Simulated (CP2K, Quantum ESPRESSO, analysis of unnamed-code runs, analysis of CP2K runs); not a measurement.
# SiO2 (P3_121):P_Si, a ladder of methods on one cell (CP2K), part 2 of 2

Question: at which Fermi levels does P_Si in SiO2 (P3_121) change its charge, and how much of the answer depends on the basis and the functional? The model is a cell of 72 host atoms with 1 Si taken out and 1 P put in.

CP2K 2026.2; CP2K Gaussian and plane waves DFT, PBEsol, SR-DZVP basis, GTH potentials; charged supercells in a uniform background, point-charge correction with alignment at far sites; energies and band edges count from a defect-free reference that was run again at each level.

So far. Step 2 (Band edges): The gap at this level is 6.62 eV. The plane-wave run of the sampling test gives 5.89 eV with the same functional, on its own k-points and positions; whether basis, potentials, k-points or positions make the difference was not traced.

**3. Relaxing each charge state (continued)**

Level of this step: CP2K Gaussian and plane waves DFT, PBEsol, SR-DZVP basis, GTH potentials; relaxation of all atoms of a defect supercell (CP2K).

The steps of the relaxation (22 of 30):

```csv
step,energy less that of the first step (eV)
0,0.0000
1,-0.6358
3,-0.8546
4,-0.8365
6,-1.1552
7,-1.1778
8,-1.2808
10,-1.3312
11,-1.3482
12,-1.3558
14,-1.3642
15,-1.3648
17,-1.3770
18,-1.3850
19,-1.3947
21,-1.4173
22,-1.4309
23,-1.4381
25,-1.4483
26,-1.4487
28,-1.4525
29,-1.4537
```

The atoms that moved most (Å, the mean shift of all atoms taken out):

```csv
atom,dx,dy,dz,length
O30,-0.268,0.319,0.391,0.571
O63,0.175,0.202,-0.105,0.287
P24,0.104,-0.245,-0.018,0.266
O36,-0.046,-0.100,0.204,0.232
O32,0.108,-0.185,-0.044,0.219
O28,0.051,-0.102,0.146,0.185
Si22,-0.080,0.044,0.145,0.172
Si20,0.038,-0.152,0.013,0.157
```

Neighbours of P24 at the end:

```csv
atom,distance (Å)
O32,1.620
O69,1.623
O30,1.707
O63,1.729
Si55,2.898
Si22,2.965
Si20,3.112
Si57,3.146
O67,3.199
```

Energies on the run's own zero. States near gap, by row:

```csv
spin,k,band,energy (eV),filled by count
up,0,189,1.39,1
up,0,190,1.456,1
up,0,191,1.481,1
up,0,192,1.508,1
up,0,193,4.96,1
up,0,194,8.221,0
up,0,195,8.451,0
up,0,196,9.298,0
up,0,197,9.367,0
down,0,188,1.354,1
down,0,189,1.399,1
down,0,190,1.461,1
down,0,191,1.485,1
down,0,192,1.54,1
down,0,193,6.255,0
down,0,194,8.281,0
down,0,195,8.961,0
down,0,196,9.338,0
```

Spin density in the ac plane at fractional y = 0.500, through the centre, with atoms of Si and P and O within 0.45 Å of it.

Ten even steps from '0' (-0.01 e/Å³) to '9' (0.15 e/Å³), each cell a mean:
```
0000000000000000000000000000
0000000000000000000000000000
0000000000000000000000000000
0000000000000000000000000000
0000000000000000100000000000
0000000000000001210000000000
0000000000000011000000000000
0000000000000001100000000000
0000000000012100000000000000
0000000000001101210000000000
0000000000000003431000000000
0000000000000000394100000000
0000000000000000132100000000
0000000000000000000000000000
0000000000000000000000000000
0000000000000000000000000000
0000000000000000000000000000
0000000000000000000000000000
0000000000000000000000000000
0000000000000000000000000000
0000000000000000000000000000
0000000000000000000000000000
0000000000000000000000000000
0000000000000000000000000000
```
Columns run along a (9.8 Å), rows up along c (10.9 Å). Atoms in or near the plane, at fractional coordinates: Si at (0.48, 0.16), P at (0.49, 0.67), Si at (0.98, 0.17), Si at (0.98, 0.66), O at (0.60, 0.54).

Valence density in the ac plane at fractional y = 0.500, through the centre, with atoms of Si and P and O within 0.45 Å of it. It is the smooth field of the valence electrons, not physical close to the nuclei.

Ten steps, logarithmic in the rise over the least value, from '_' (0.0 e/Å³) to '@' (3.8 e/Å³), each cell a mean:
```
::------::..______________..::--==--::________________..
__......______________________......____________________
....::....____________________......____________________
--==++==--..____....::......::======::..______________..
++######++::....::====------==**##**==::______......::--
**##%%##++::....--++++++====**%%%%##++::..__..::------==
++****++==::....--==++++++++**####**==::____..::========
--====--::..____..--==++++====**++==::..____..::====--..
==++++==::..____..--==++**++++**++==--..____..::======::
**####**==..____..::==++++++**######++--..__..::--====++
**##%%##++::______..------==++%%@@@@##==::____..::::--==
==**##**==..________......::==##@@@@##==..________....--
::--==--::..______________..::==**++==::..____________..
__......____________________..::::::....________________
..::::::..__________________....::....__________________
--==++==--..______________..--==++==--..____________..::
++##%%##++::______......::--++######++::________....::--
**##%%##++::..__..::------==**##%%##++::..____..::----==
++****++--..____..::========++******==::____..::--======
::====--::..____..::======..--++==--::..____..::====--..
==++++==::..____..::======::==++++==::..____..--======::
**####**==::____..::--======**####**==..____..::======++
++##%%##++::..____..::::--==**%%%%##++::____....::----==
==**##**==::__________....::++**##**==..________......--
```
Columns run along a (9.8 Å), rows up along c (10.9 Å). Atoms in or near the plane, at fractional coordinates: Si at (0.48, 0.16), P at (0.49, 0.67), Si at (0.98, 0.17), Si at (0.98, 0.66), O at (0.60, 0.54).

The states that were run, at the zone centre alone, on 1 thread of Arm Neoverse V1, shared host:

```csv
charge,moment (μB),outcome,structures computed,largest displacement of a host atom from its site (Å),lowest empty less highest filled level (eV)
+1,0,converged,13,0.13,6.17
0,1,converged,30,0.54,1.30
```

Against the host's sites the lattice moves most at charge 0 (0.54 Å); the smallest move among the states is 0.13 Å.

**4. Corrections and levels**

A charged cell interacts with its images and the background. The point-charge term, screened by the static dielectric constant, takes that out, and the potential far from the defect is aligned with the host's. Chemical potentials: O (O2 molecule), P (black phosphorus) and Si (diamond), run alike.

By state, in eV; the first energy still holds the atoms taken out or put in:

```csv
charge,moment (μB),"energy over the host, electrons at the valence top",point-charge term,potential shift at far sites,its spread,correction
0,1,-67.169,0.000,-,-,0.000
+1,0,-72.389,0.449,-0.037,0.054,0.411
```

Potentials at atomic sites for charge +1, some of the atoms; distances and the model charge refer to the site on which the defect was built:

```csv
atom,distance from that site (Å),potential less the host's (eV),point-charge model (eV)
O30,1.516,-1.392,-1.161
Si57,3.110,-0.331,-0.167
O43,3.897,-0.186,0.001
O66,4.155,0.127,0.023
O45,4.361,0.066,0.073
O72,4.621,0.106,0.118
Si59,4.937,-0.019,0.035
Si6,5.417,0.123,0.118
Si40,5.812,0.109,0.205
O48,6.365,0.162,0.228
Si41,7.318,0.134,0.230
```

Over the charge states the far sites scatter by a standard deviation of up to 0.05 eV about the model once its mean shift is taken off, which is the uncertainty of the alignment.

Limit set by the element alone; other compounds of these elements are not counted. Chemical potentials from the elements' reference states: O 0.00 eV, Si -8.13 eV, P 0.00 eV. Formation energy by charge state (O-rich; gap 6.62 eV):

```csv
charge,at valence top (eV),at conduction bottom (eV),correction included (eV)
+1,-8.07,-1.44,0.41
0,-3.26,-3.26,0.00
```

```json
{"Fermi level (eV)": "0.00", "lowest formation energy (eV)": "-8.07"}
{"Fermi level (eV)": "0.60", "lowest formation energy (eV)": "-7.47"}
{"Fermi level (eV)": "1.20", "lowest formation energy (eV)": "-6.86"}
{"Fermi level (eV)": "1.80", "lowest formation energy (eV)": "-6.26"}
{"Fermi level (eV)": "2.41", "lowest formation energy (eV)": "-5.66"}
{"Fermi level (eV)": "3.01", "lowest formation energy (eV)": "-5.06"}
{"Fermi level (eV)": "3.62", "lowest formation energy (eV)": "-4.45"}
{"Fermi level (eV)": "4.22", "lowest formation energy (eV)": "-3.85"}
{"Fermi level (eV)": "4.82", "lowest formation energy (eV)": "-3.26"}
{"Fermi level (eV)": "5.42", "lowest formation energy (eV)": "-3.26"}
{"Fermi level (eV)": "6.02", "lowest formation energy (eV)": "-3.26"}
{"Fermi level (eV)": "6.62", "lowest formation energy (eV)": "-3.26"}
```

Limit set by the element alone; other compounds of these elements are not counted. Chemical potentials from the elements' reference states: Si 0.00 eV, O -4.07 eV, P 0.00 eV. Formation energies (Si-rich), with the Fermi level at the valence top and at the conduction bottom (gap 6.62 eV):

```csv
charge,at valence top (eV),at conduction bottom (eV),correction included (eV)
+1,0.06,6.69,0.41
0,4.87,4.87,0.00
```

(Fermi level (eV), lowest formation energy (eV)): (0.00, 0.06), (0.60, 0.67), (1.20, 1.27), (1.80, 1.87), (2.41, 2.47), (3.01, 3.07), (3.62, 3.68), (4.22, 4.28), (4.82, 4.87), (5.42, 4.87), (6.02, 4.87), (6.62, 4.87)

So at this level: (+1/0) at 4.81 eV (5.22 without the correction), in a gap of 6.62 eV. At the zone centre alone a defect band is sampled at one point, which in cells of this size can move these levels by tenths of an eV or more.

**5. CP2K, HSE06, UZH-DZVP, ADMM, Γ**

PBEsol makes the gap too small and spreads bound carriers. HSE06 mixes in exact exchange, which the auxiliary density matrix method (ADMM) makes affordable here, with the basis and potentials made for hybrids (UZH-DZVP); a short PBE run supplies the starting orbitals and screens the integrals. The structures are kept, so only the electrons respond.

File defect.inp:

```
&GLOBAL
  PROJECT defect
  RUN_TYPE ENERGY
  PRINT_LEVEL LOW
&END GLOBAL
&FORCE_EVAL
  METHOD QS
  &DFT
    BASIS_SET_FILE_NAME BASIS_MOLOPT_UZH
    BASIS_SET_FILE_NAME BASIS_ADMM_UZH
    POTENTIAL_FILE_NAME POTENTIAL_UZH
    CHARGE 1
    &AUXILIARY_DENSITY_MATRIX_METHOD
      ADMM_TYPE ADMM2
      EXCH_CORRECTION_FUNC PBEX
    &END AUXILIARY_DENSITY_MATRIX_METHOD
    WFN_RESTART_FILE_NAME start-RESTART.wfn
    &MGRID
      CUTOFF 500
      REL_CUTOFF 45
      NGRIDS 5
    &END MGRID
    &QS
      METHOD GPW
      MIN_PAIR_LIST_RADIUS -1
      EPS_DEFAULT 1.0E-10
    &END QS
    &SCF
      SCF_GUESS RESTART
      EPS_SCF 1.0E-6
      MAX_SCF 16
      &OT ON
        MINIMIZER DIIS
        PRECONDITIONER FULL_SINGLE_INVERSE
        ENERGY_GAP 0.001
      &END OT
      &OUTER_SCF ON
        EPS_SCF 1.0E-6
        MAX_SCF 12
      &END OUTER_SCF
    &END SCF
    &XC
      &XC_FUNCTIONAL
        &HYB_GGA_XC_HSE06
        &END HYB_GGA_XC_HSE06
      &END XC_FUNCTIONAL
      &HF
        FRACTION 0.25
        &SCREENING
          EPS_SCHWARZ 1.0E-6
          SCREEN_ON_INITIAL_P T
        &END SCREENING
        &MEMORY
          MAX_MEMORY 1265
        &END MEMORY
        &INTERACTION_POTENTIAL
          POTENTIAL_TYPE SHORTRANGE
          OMEGA 0.11
        &END INTERACTION_POTENTIAL
      &END HF
    &END XC
    &PRINT
      &MULLIKEN ON
        &EACH
          QS_SCF 0
          GEO_OPT 0
          CELL_OPT 0
          MD 0
        &END EACH
        ADD_LAST NUMERIC
      &END MULLIKEN
      &MO_CUBES ON
        NHOMO 8
        NLUMO 5
        WRITE_CUBE F
        &EACH
          QS_SCF 0
          GEO_OPT 0
          CELL_OPT 0
          MD 0
        &END EACH
        ADD_LAST NUMERIC
      &END MO_CUBES
      &E_DENSITY_CUBE ON
        STRIDE 2 2 2
        &EACH
          QS_SCF 0
          GEO_OPT 0
          CELL_OPT 0
          MD 0
        &END EACH
        ADD_LAST NUMERIC
      &END E_DENSITY_CUBE
      &V_HARTREE_CUBE ON
        STRIDE 2 2 2
        &EACH
          QS_SCF 0
          GEO_OPT 0
          CELL_OPT 0
          MD 0
        &END EACH
        ADD_LAST NUMERIC
      &END V_HARTREE_CUBE
    &END PRINT
  &END DFT
  &SUBSYS
    &CELL
      A 9.8299324000 0.0000000000 0.0000000000
      B 0.0000000000 8.5129712000 0.0000000000
      C 0.0000000000 0.0000000000 10.8626022000
      PERIODIC XYZ
    &END CELL
    &COORD
      Si  1.3280970000 2.2947720000 -0.0129460000
      Si  3.7518620000 6.5207940000 -0.0014460000
[... 17 atom lines left out ...]
      Si  3.8086120000 6.5292350000 5.4066570000
[... 3 atom lines left out ...]
      P   4.7865390000 4.2669610000 7.2416760000
[... 5 atom lines left out ...]
      O   3.8623380000 3.1718600000 7.8287930000
[... 1 atom line left out ...]
      O   3.8705580000 5.3744830000 6.6615360000
[... 30 atom lines left out ...]
      O   5.6787520000 3.7072370000 6.0984600000
[... 5 atom lines left out ...]
      O   5.6832860000 4.8150090000 8.3860970000
[... 2 atom lines left out ...]
      O   7.7485250000 2.5417230000 10.2743000000
    &END COORD
    &KIND Si
      BASIS_SET DZVP-MOLOPT-PBE0-GTH-q4
      POTENTIAL GTH-PBE0-q4
      BASIS_SET AUX_FIT admm-dz-q4
    &END KIND
    &KIND O
      BASIS_SET DZVP-MOLOPT-PBE0-GTH-q6
      POTENTIAL GTH-PBE0-q6
      BASIS_SET AUX_FIT admm-dz-q6
    &END KIND
    &KIND P
      BASIS_SET DZVP-MOLOPT-PBE0-GTH-q5
      POTENTIAL GTH-PBE0-q5
      BASIS_SET AUX_FIT admm-dz-q5
    &END KIND
    &PRINT
      &ATOMIC_COORDINATES ON
      &END ATOMIC_COORDINATES
      &CELL ON
      &END CELL
    &END PRINT
  &END SUBSYS
  &PRINT
    &FORCES ON
    &END FORCES
  &END PRINT
&END FORCE_EVAL
```

File start.inp:

```
&GLOBAL
  PROJECT start
  RUN_TYPE ENERGY
  PRINT_LEVEL LOW
&END GLOBAL
&FORCE_EVAL
  METHOD QS
  &DFT
    BASIS_SET_FILE_NAME BASIS_MOLOPT_UZH
    BASIS_SET_FILE_NAME BASIS_ADMM_UZH
    POTENTIAL_FILE_NAME POTENTIAL_UZH
    CHARGE 1
    &MGRID
      CUTOFF 500
      REL_CUTOFF 45
      NGRIDS 5
    &END MGRID
    &QS
      METHOD GPW
      EPS_DEFAULT 1.0E-10
    &END QS
    &SCF
      SCF_GUESS ATOMIC
      EPS_SCF 1.0E-4
      MAX_SCF 16
      &OT ON
        MINIMIZER DIIS
        PRECONDITIONER FULL_ALL
        ENERGY_GAP 0.001
      &END OT
      &OUTER_SCF ON
        EPS_SCF 1.0E-4
        MAX_SCF 12
      &END OUTER_SCF
    &END SCF
    &XC
      &XC_FUNCTIONAL PBE
      &END XC_FUNCTIONAL
    &END XC
    &PRINT
      &MULLIKEN ON
        &EACH
          QS_SCF 0
          GEO_OPT 0
          CELL_OPT 0
          MD 0
        &END EACH
        ADD_LAST NUMERIC
      &END MULLIKEN
      &MO_CUBES ON
        NHOMO 8
        NLUMO 5
        WRITE_CUBE F
        &EACH
          QS_SCF 0
          GEO_OPT 0
          CELL_OPT 0
          MD 0
        &END EACH
        ADD_LAST NUMERIC
      &END MO_CUBES
    &END PRINT
  &END DFT
  &SUBSYS
    &CELL
      A 9.8299324000 0.0000000000 0.0000000000
      B 0.0000000000 8.5129712000 0.0000000000
      C 0.0000000000 0.0000000000 10.8626022000
      PERIODIC XYZ
    &END CELL
    &COORD
      Si  1.3280970000 2.2947720000 -0.0129460000
      Si  3.7518620000 6.5207940000 -0.0014460000
[... 17 atom lines left out ...]
      Si  3.8086120000 6.5292350000 5.4066570000
[... 3 atom lines left out ...]
      P   4.7865390000 4.2669610000 7.2416760000
[... 5 atom lines left out ...]
      O   3.8623380000 3.1718600000 7.8287930000
[... 1 atom line left out ...]
      O   3.8705580000 5.3744830000 6.6615360000
[... 30 atom lines left out ...]
      O   5.6787520000 3.7072370000 6.0984600000
[... 5 atom lines left out ...]
      O   5.6832860000 4.8150090000 8.3860970000
[... 2 atom lines left out ...]
      O   7.7485250000 2.5417230000 10.2743000000
    &END COORD
    &KIND Si
      BASIS_SET DZVP-MOLOPT-PBE0-GTH-q4
      POTENTIAL GTH-PBE0-q4
    &END KIND
    &KIND O
      BASIS_SET DZVP-MOLOPT-PBE0-GTH-q6
      POTENTIAL GTH-PBE0-q6
    &END KIND
    &KIND P
      BASIS_SET DZVP-MOLOPT-PBE0-GTH-q5
      POTENTIAL GTH-PBE0-q5
    &END KIND
    &PRINT
      &ATOMIC_COORDINATES ON
      &END ATOMIC_COORDINATES
      &CELL ON
      &END CELL
    &END PRINT
  &END SUBSYS
  &PRINT
    &FORCES ON
    &END FORCES
  &END PRINT
&END FORCE_EVAL
```

Launch:

```sh
OMP_NUM_THREADS=1 cp2k.psmp -i start.inp -o start.out
OMP_NUM_THREADS=1 cp2k.psmp -i defect.inp -o defect.out
```

Numbers of over 12 decimals in the logs are rounded to 6 here.

What it wrote:

```text
CP2K| version string:                                       CP2K version 2026.2
 CP2K| Input file name                                                defect.inp

[...]
GLOBAL| Basis set file name                                    BASIS_MOLOPT_UZH
 GLOBAL| Potential file name                                       POTENTIAL_UZH
[...]
GLOBAL| Project name                                                     defect
 GLOBAL| Run type                                                         ENERGY
[...]
GLOBAL| Total number of message passing processes                             1
 GLOBAL| Number of threads for this process                                    1
[...]
CELL| Volume [angstrom^3]:                                           909.003532
 CELL| Vector a [angstrom]:       9.830     0.000     0.000   |a| =     9.829932
 CELL| Vector b [angstrom]:       0.000     8.513     0.000   |b| =     8.512971
 CELL| Vector c [angstrom]:       0.000     0.000    10.863   |c| =    10.862602
 CELL| Angle (b,c), alpha [degree]:                                    90.000000
 CELL| Angle (a,c), beta  [degree]:                                    90.000000
 CELL| Angle (a,b), gamma [degree]:                                    90.000000
 CELL| Numerically orthorhombic:                                             YES
 CELL| Periodicity                                                           XYZ

[...]
TOTAL NUMBERS AND MAXIMUM NUMBERS

  Total number of            - Atomic kinds:                                   3
                             - Atoms:                                         72
                             - Shell sets:                                    72
[...]
Hartree-Fock Exchange energy:                               -36.964542

  Total energy:                                              -870.178690

  outer SCF iter =    1 RMS gradient =   0.52E-06 energy =       -870.1786901899
  outer SCF loop converged in   1 iterations or    9 steps

 The electron density is written in Cube    file format to the file:

 defect-ELECTRON_DENSITY-1_0.cube

 !-----------------------------------------------------------------------------!
                     Mulliken Population Analysis

 #  Atom  Element  Kind  Atomic population                           Net charge
       1     Si       1          2.652191                              1.347809
       2     Si       1          2.656979                              1.343021
       3     Si       1          2.649308                              1.350692
[...]
71     O        2          6.645160                             -0.645160
      72     O        2          6.656473                             -0.656473
 # Total charge                            384.000000                  1.000000

 !-----------------------------------------------------------------------------!

  Eigenvalues of the occupied subspace spin            1
 ---------------------------------------------
      -0.84242763     -0.76706614     -0.76523654     -0.76482428
      -0.76018995     -0.74386329     -0.74310614     -0.74069275
      -0.74018177     -0.73953029     -0.73935683     -0.73609566
[...]
0.01082075      0.01367266      0.01537451      0.01568673
 Fermi Energy [eV] :    0.426858

  Using OT eigensolver for additional unoccupied orbitals spin            1
  Lowest Eigenvalues of the unoccupied subspace spin            1
 -----------------------------------------------------
 OT| Eigensolver reached convergence in 145 iterations
       0.29628547      0.34831979      0.36121383      0.36452385
       0.37185621

 HOMO - LUMO gap [eV] :    7.635480

 ENERGY| Total FORCE_EVAL ( QS ) energy [hartree]           -870.178690
```

By state, in eV; the first energy still holds the atoms taken out or put in:

```csv
charge,moment (μB),"energy over the host, electrons at the valence top",point-charge term,potential shift at far sites,its spread,correction
0,1,-66.845,0.000,-,-,0.000
+1,0,-73.178,0.449,-0.026,0.054,0.422
```

Against the first level the gap goes from 6.62 to 7.93 eV, and the level that moves most, (+1/0), from 4.81 to 5.91 eV; counted from the conduction bottom it moves by 0.21 eV, so it follows the conduction band more closely, by this count alone (no common zero is set between the two levels of method).

**6. Side by side**

Gap and levels in eV, each above its own valence top:

```csv
level of method,gap,(+1/0),runs
"CP2K, PBEsol, SR-DZVP, Γ",6.62,4.81,relaxations
"CP2K, HSE06, UZH-DZVP, ADMM, Γ",7.93,5.91,single points
```

**7. Summary of results**

```
gap of the host (CP2K, PBEsol)                   : 6.62 eV
gap with HSE06                                   : 7.93 eV
level (plus 1/0), CP2K, PBEsol, SR-DZVP, Γ       : 4.81 eV above the valence top
level (plus 1/0), CP2K, HSE06, UZH-DZVP, ADMM, Γ : 5.91 eV above the valence top
```

What this shows: At the level trusted most (CP2K, HSE06, UZH-DZVP, ADMM, Γ) the charge changes at 5.91 eV (+1/0) above the valence top, in a gap of 7.93 eV. HSE06, with its own basis and potentials, opens the gap by 1.31 eV, and the levels move by 1.10 eV against the valence top; a relaxation under the hybrid, not done here, would move them further. CP2K warns that the screened exchange reaches further than half the cell and that total energies may suffer; neither this nor the small auxiliary basis was tested against a larger cell or plane waves, so the hybrid's gap and levels are rough. Only the charges 0 and +1 were placed; others may be stable too. Compounds of P with the host's elements are not counted; they lower the chemical potential of the dopant and raise these formation energies. With its standard share of exact exchange, a screened hybrid still makes the gap of so wide-gap an insulator too small, which bears on the distance of the levels from both edges. What this leaves open: sampling at the zone centre alone can move energies of charged and open-shell states by tenths of an eV or more in cells of this size; the images are only 8.5 Å apart; where a gas molecule sets a chemical potential or the host's formation energy, its binding is uncorrected.

[Logs are printed without paths, hosts, clocks, repeated set-up lines and the standing remarks that a program may print on its own settings, such as how far it seeks lower states.]

[Hosts, paths, dates, database ids (printed as entryN), source tags and the programs' standing remarks are cut or masked in the printed files.]

[For some hosts the program warned that the k-mesh of the response run may be too coarse for force constants and the static dielectric constant; such warnings are not shown here.]

[Charge tables in the logs are Mulliken or Hirshfeld populations, whose sizes and signs can differ; where basis functions stand at a vacancy, SIESTA counts their charge against the missing atom's valence.]

[In relaxation paths of CP2K, step 0 can be the structure after the first move, since the trajectory file begins there, and the last row can be the final structure solved once more.]

[This study's Quantum ESPRESSO runs used version 7.5.]
